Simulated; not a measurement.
## IrO2 (P4_2/mnm): free strain along c against strain, fitted and tested on a withheld row

System: IrO2 (P4_2/mnm), 4 O and 2 Ir in the cell. From the study “IrO2 (P4_2/mnm): modes against biaxial strain in the (001) plane, that of a and b”.

Method: DFT PBEsol, scalar-relativistic, plane waves, PAW; PAW set soft_1. Settings shared by all rows: cutoff 420 eV, 8×8×12 k-mesh. Spin-orbit coupling is left out, which can matter for the heavy elements here. The PAW files were made for PBE; the program adapts parts of them to the functional of the run, but their partial waves stay those of PBE, an approximation that was not tested in this session. Only the zone centre was solved, so an instability at another wavevector cannot show here.

Stress is positive in compression; energies are extrapolated to zero smearing, and E0 is that at rest; the edges not held and the atoms are relaxed in each cell; all runs use 8×8×12 k points and Methfessel-Paxton smearing of 0.2 eV.

Computed values, one withheld:

```tsv
strain (%)	free strain along c (%)
-4	2.495
-3	1.886
-2	1.267
-1	0.639
0	0.000
1	-0.652
2	-1.315
3	?
4	-2.674
```

Q: What free strain along c should the row at strain = 3 % hold? Fit a suitable law to the other rows.

**Law.** A free edge answers a strain in proportion at first, so a cubic holds the ratio and its change. In symbols, y = c0 + c1 x + c2 x² + c3 x³, both in %, with free strain along c in %.

**Fit.** Least squares on 8 rows gives c0 = -0.0010643, c1 = -0.64528, c2 = -0.0055437 and c3 = -5.1834e-5.

```tsv
strain (%)	computed	fit	computed − fit
-4	2.495	2.4947	0.0003
-3	1.886	1.8863	-0.0003
-2	1.267	1.2677	-0.0007
-1	0.639	0.6387	0.0003
0	0.000	-0.0011	0.0011
1	-0.652	-0.6519	-0.0001
2	-1.315	-1.3142	-0.0008
4	-2.674	-2.6742	0.0002
```

At zero strain the ratio is −c1 = 0.645, the biaxial relaxation ratio of this plane.

**Prediction.** At strain = 3 % the law predicts -1.9882 %. The computed value is -1.990 %, 0.0018 below the prediction (0.1 % of it). The row lies between fitted rows, so this is an interpolation. The miss is 3.2 times the rms residual of the fit, 0.0006.

Wall times in the study that this comes from, which may hold more runs than are used here (PBEsol, IrO2, 6 atoms, k-mesh 8×8×12, cutoff 420 eV), all on 4 threads of Arm Neoverse N1, shared host:

| run | runs | wall time |
| --- | --- | --- |
| cell relaxation | 10 | 18 to 48 s each |
| DFPT phonons | 9 | 2 to 2.2 min each |

[Logs are printed without paths, hosts, clocks, repeated set-up lines and the standing remarks that a program may print on its own settings, such as how far it seeks lower states.]

[Hosts, paths, dates, database ids (printed as entryN), source tags and the programs' standing remarks are cut or masked in the printed files.]
